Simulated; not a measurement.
The system is CaMn2P2, space group P-3m1.

It takes space group P-3m1 (No. 164, trigonal). Conventional cell: a = 3.795 Å, b = 3.795 Å, c = 6.782 Å, α = 90.00°, β = 90.00°, γ = 120.00°. Ca has 6 P at 2.91 Å nearest. Nearest to Mn lie 4 P at 2.27 to 2.30 Å. Nearest to P lie 4 Mn at 2.27 to 2.30 Å and 3 Ca at 2.91 Å. Farther neighbours are not listed.

```cif
data_structure
_symmetry_space_group_name_H-M 'P 1'
_symmetry_Int_Tables_number 1
_cell_length_a 3.7946
_cell_length_b 3.7946
_cell_length_c 13.5635
_cell_angle_alpha 90.000
_cell_angle_beta 90.000
_cell_angle_gamma 120.000
_cell_volume 169.13
loop_
_atom_site_label
_atom_site_type_symbol
_atom_site_fract_x
_atom_site_fract_y
_atom_site_fract_z
_atom_site_occupancy
Ca1 Ca 0.00000 0.00000 0.00000 1
Ca2 Ca 0.00000 0.00000 0.50000 1
Mn3 Mn 0.33333 0.66667 0.30833 1
Mn4 Mn 0.33333 0.66667 0.80832 1
Mn5 Mn 0.66667 0.33333 0.19168 1
Mn6 Mn 0.66667 0.33333 0.69168 1
P7 P 0.66667 0.33333 0.35900 1
P8 P 0.66667 0.33333 0.85900 1
P9 P 0.33333 0.66667 0.14100 1
P10 P 0.33333 0.66667 0.64100 1
```

Method: PBE; plane-wave spin-polarised DFT, collinear, PAW, self-consistent single point; PAW set soft_1. Run with cutoff 420 eV, 10×10×3 k-mesh, Fermi-Dirac occupations, smearing width 0.05 eV, search for lower states off, initial order antiferro q=(0,0,1/2) +--+, supercell matrix ([1, 0, 0], [0, 1, 0], [0, 0, 2]), start orbitals atoms, PAW set soft 1, starting moments 0 0 3.5 -3.5 -3.5 3.5 0 0 0 0 μB. Functional: PBE. The cell is a computed entry of a database, at its computed volume; whether it is the phase that this substance takes at low temperature was not checked, so the results belong to this structure alone. The program's own search for lower states was off in the run that this rests on.

Predict the site moment.

Opposed moments of equal size cancel, so the cell has no net moment. Symmetry leaves 3 kinds of site among the 10 atoms, and equivalent atoms carry values of equal size. Of the site moment by atom, the largest in size is 2.33 μB, on Mn3.

Site moment by atom:

| atom | site moment (μB) |
| --- | --- |
| Ca1 | 0.00 |
| Ca2 | 0.00 |
| Mn3 | 2.33 |
| Mn4 | -2.33 |
| Mn5 | -2.33 |
| Mn6 | 2.33 |
| P7 | -0.02 |
| P8 | 0.02 |
| P9 | 0.02 |
| P10 | -0.02 |

The run (SCF, PBE, spin-polarised, CaMn2P2, 10 atoms, k-mesh 10×10×3, cutoff 420 eV) took 15 s on 4 threads of Arm Neoverse N1, shared host.

[Logs and program files are shortened in this print: banners, set-up blocks, solver, clock and traceback lines can be left out without a mark of their own.]

[Logs are printed without paths, hosts, clocks, repeated set-up lines and the standing remarks that a program may print on its own settings, such as how far it seeks lower states.]

[Hosts, paths, dates, database ids (printed as entryN), source tags and the programs' standing remarks are cut or masked in the printed files.]

[Where a cell is said to come from a database of computed structures, the database is the Materials Project.]
